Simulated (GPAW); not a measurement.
## Ba2NF (R-3m): changed settings of a GW run in GPAW

A base run on Ba2NF (R-3m), then changed inputs.

Main program and level: GPAW 26.7.0; LDA and many-body steps on it, plane waves.

This is a report of a sequence of runs, with most program output left out.

## (1) Set-up

The structure is trigonal, space group R-3m (No. 166). The conventional cell has a = 4.022 Å, b = 4.022 Å, c = 20.025 Å, α = 90.00°, β = 90.00°, γ = 120.00°. Ba has 3 N at 2.77 Å and 3 F at 2.95 Å nearest. Nearest to N lie 6 Ba at 2.77 Å. Nearest to F lie 6 Ba at 2.95 Å. Farther neighbours and most contacts between anions are not listed.

As a file:

```xyz
4
Lattice="2.0108 1.1609 6.6751 -2.0108 1.1609 6.6751 0.0000 -2.3219 6.6751" Properties=species:S:1:pos:R:3 pbc="T T T"
Ba    0.0000    0.0000   15.1720
Ba    0.0000    0.0000    4.8533
N     0.0000    0.0000   10.0127
F     0.0000    0.0000    0.0000
```

The cell and positions are those that the Materials Project relaxed with its own functionals (PBE, PBE+U or r2SCAN), kept fixed. Spin-orbit coupling is left out unless a step names it.

## (2) Base

This step: GPAW 26.7.0; G0W0 on LDA, plane waves, PAW.

Now the one-shot GW correction: screening in the RPA, then the self-energy of the levels asked for.

run.py

```python
import json
import numpy as np
from gpaw.mpi import world
from gpaw.response.g0w0 import G0W0

gw = G0W0('full.gpw',
    filename='gw',
    kpts=[0, 10],
    bands=(14, 18),
    ecut=30,
    nbands=34,
    integrate_gamma='WS',
    ppa=True)
gw.calculate()
res = {mode: {k: v for k, v in r.items() if k != 'sigma_eskwn'}
       for mode, r in gw.all_results.items()}

if world.rank == 0:
    with open('result.json', 'w') as f:
        json.dump(res, f, default=lambda x: x.tolist())
```

Command:

```bash
mpirun -n 4 gpaw python run.py
```

Run time: 63 s. Hardware: 4 MPI ranks of Arm Neoverse V1, shared host; peak memory 2.6 GiB; 4.2 min of CPU time.

Numbers from this step:

```
G0W0 gap on the points computed              : 1.810 eV
least direct G0W0 gap on the computed points : 1.810 eV
Z at the valence top                         : 0.7685
Z at the conduction bottom                   : 0.8371
starting gap on the mesh                     : 0.9100 eV
k of the valence top                         : 0.5, 0.5, 0
k of the conduction bottom                   : 0.5, 0.5, 0
```

The gap on the mesh goes from 0.91 eV to 1.81 eV, a correction of +0.90 eV.

## (3) Low response cutoff

run.py: that of step 2 with these lines changed.

```diff
@@ -9,4 +9,4 @@
     bands=(14, 18),
-    ecut=30,
-    nbands=34,
+    ecut=10,
+    nbands=53,
     integrate_gamma='WS',
```

Command:

```bash
mpirun -n 4 gpaw python run.py
```

Elapsed: 1.7 min, on 4 MPI ranks; peak memory 2.6 GiB.

Numbers from this step:

```yaml
g0w0_gap_on_the_points_computed: 1.960 eV
least_direct_g0w0_gap_on_the_computed_points: 1.960 eV
z_at_the_valence_top: 0.8183
z_at_the_conduction_bottom: 0.8443
starting_gap_on_the_mesh: 0.9100 eV
k_of_the_valence_top: 0.5, 0.5, 0
k_of_the_conduction_bottom: 0.5, 0.5, 0
```

## (4) Unknown treatment of q = 0

run.py: that of step 3 with these lines changed.

```diff
@@ -9,5 +9,5 @@
     bands=(14, 18),
-    ecut=10,
+    ecut=40,
     nbands=53,
-    integrate_gamma='WS',
+    integrate_gamma='analytic',
     ppa=True)
```

Command:

```bash
mpirun -n 4 gpaw python run.py
```

The job ended after 12 s (4 MPI ranks; peak memory 0.48 GiB).

The run stopped with an error after 12 s.

The fault put into this input: unknown treatment of q = 0.

## (5) The runs together

Times are wall times on 4 MPI ranks of Arm Neoverse V1, shared host, good to a factor of about two.

| run | mesh | bands | screening cutoff (eV) | DFT gap (eV) | gap on the mesh (eV) | direct (eV) | time |
| --- | --- | --- | --- | --- | --- | --- | --- |
| base | 4×4×4 | 34 | 30 | 0.910 | 1.810 | 1.810 | 63 s |
| low response cutoff | 4×4×4 | 53 | 10 | 0.910 | 1.960 | 1.960 | 1.7 min |

## (6) Outcome

```yaml
base: 1.810 eV
low_response_cutoff: 1.960 eV
known_limits: not at the basis limit; no spin-orbit coupling
```

**Reading.** Low response cutoff: +0.150 eV against base (keys changed: ecut_chi and nbands; the shift is their joint effect). Bands and cutoff are finite, so the gap is not at the basis limit. The miss can reach some tenths of an eV and take either sign; the mesh is an error of its own. These stock PAW sets were not made for GW. In the G0W0 runs levels were corrected at 2 k points alone, so a gap called «on the mesh» is the least over those, and an edge elsewhere would be missed. The many-body steps are scalar-relativistic: spin-orbit coupling is not in them.

[Paths, hosts, dates, memory and timing lines, banners, echoed tables and standing remarks are left out of the program output.]

[Logs are printed without paths, hosts, clocks, repeated set-up lines and the standing remarks that a program may print on its own settings, such as how far it seeks lower states.]

[Runs of the session that timed out or met a known fault of the program may be left out.]

[Hosts, paths, dates, database ids (printed as entryN), source tags and the programs' standing remarks are cut or masked in the printed files.]
